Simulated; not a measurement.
From HSE06 to G0W0: CaSnO3 (R-3). The structure is trigonal, space group R-3 (No. 148). Conventional cell: a = 5.487 Å, b = 5.487 Å, c = 15.287 Å, α = 90.00°, β = 90.00°, γ = 120.00°. Ca has 6 O at 2.29 to 2.57 Å nearest. Sn has 6 O at 2.01 to 2.06 Å nearest. Nearest to O lie 2 Sn at 2.01 to 2.06 Å and 2 Ca at 2.29 to 2.57 Å. Farther neighbours and most contacts between anions are not listed. The calculation used G0W0 on HSE06, plane waves, PAW (and 1 further level or step), with cutoff 930 eV, 4×4×4 k-mesh, {"kind": "paw", "source": "dft"}, empty bands 853, screening cutoff 200 eV, screening contour deformation, QP bands (v2, c2) in one of its runs. The HSE06 gap over mesh and listed points is 5.028 eV, from k = (0.167, 0.333, -0.167) to k = Γ and the G0W0@HSE06 gap over all 14 irreducible mesh points is 6.039 eV, from k = (0.000, 0.250, 0.250) to k = Γ. The GW settings are 4×4×4 mesh, 853 empty bands, screening to 200 eV, hard PAW files. The known limits are finite bands, screening cutoff and k mesh; no spin-orbit coupling in G0W0. It took 2 runs, 7.5 min in all on 1 × NVIDIA H100 80GB HBM3 (shared by 3 runs) with 3 threads of AMD EPYC 7R13 (Zen 3), shared host (the runs of this entry). Over all 14 irreducible mesh points the G0W0 gap is 6.039 eV, from k = (0.000, 0.250, 0.250) to k = Γ. The HSE06 gap of this run on the mesh is 5.045 eV. The two states that bound the G0W0 gap lie that far apart at the start, so the correction of the gap is 6.039 − 5.045 = +0.994 eV. The valence state moves by 6.975 − 7.457 = −0.482 eV and the conduction state by 13.015 − 12.502 = +0.513 eV, on the run's own scale; how far single levels stand from their limit in bands is not shown. In doubt: masses and optical values from hybrid runs of this build are listed as unsure (in some of the runs), which bears on the screening that GW takes from such a start. The cell and positions come from the Crystallography Open Database and are kept as given unless a step says otherwise. Limits: no spin-orbit coupling.

```xyz
10
Lattice="2.7435 1.5840 5.0955 -2.7435 1.5840 5.0955 0.0000 -3.1679 5.0955" Properties=species:S:1:pos:R:3 pbc="T T T"
Ca    0.0000    0.0000    9.6764
Ca    0.0000    0.0000    5.6101
Sn    0.0000    0.0000   12.9125
Sn    0.0000    0.0000    2.3740
O     2.0851   -0.0855    6.5579
O    -1.1166   -1.7630    6.5579
O    -0.9685    1.8485    6.5579
O    -2.0851    0.0855    8.7286
O     1.1166    1.7630    8.7286
O     0.9685   -1.8485    8.7286
```

[Paths, hosts, dates, memory and timing lines, banners, echoed tables and standing remarks are left out of the program output.]

[Logs are printed without paths, hosts, clocks, repeated set-up lines and the standing remarks that a program may print on its own settings, such as how far it seeks lower states.]

[Runs of the session that timed out or met a known fault of the program may be left out.]

[Cells called generated may have been cut or substituted from an entry of the Crystallography Open Database or the Materials Project.]

[Hosts, paths, dates, database ids (printed as entryN), source tags and the programs' standing remarks are cut or masked in the printed files.]
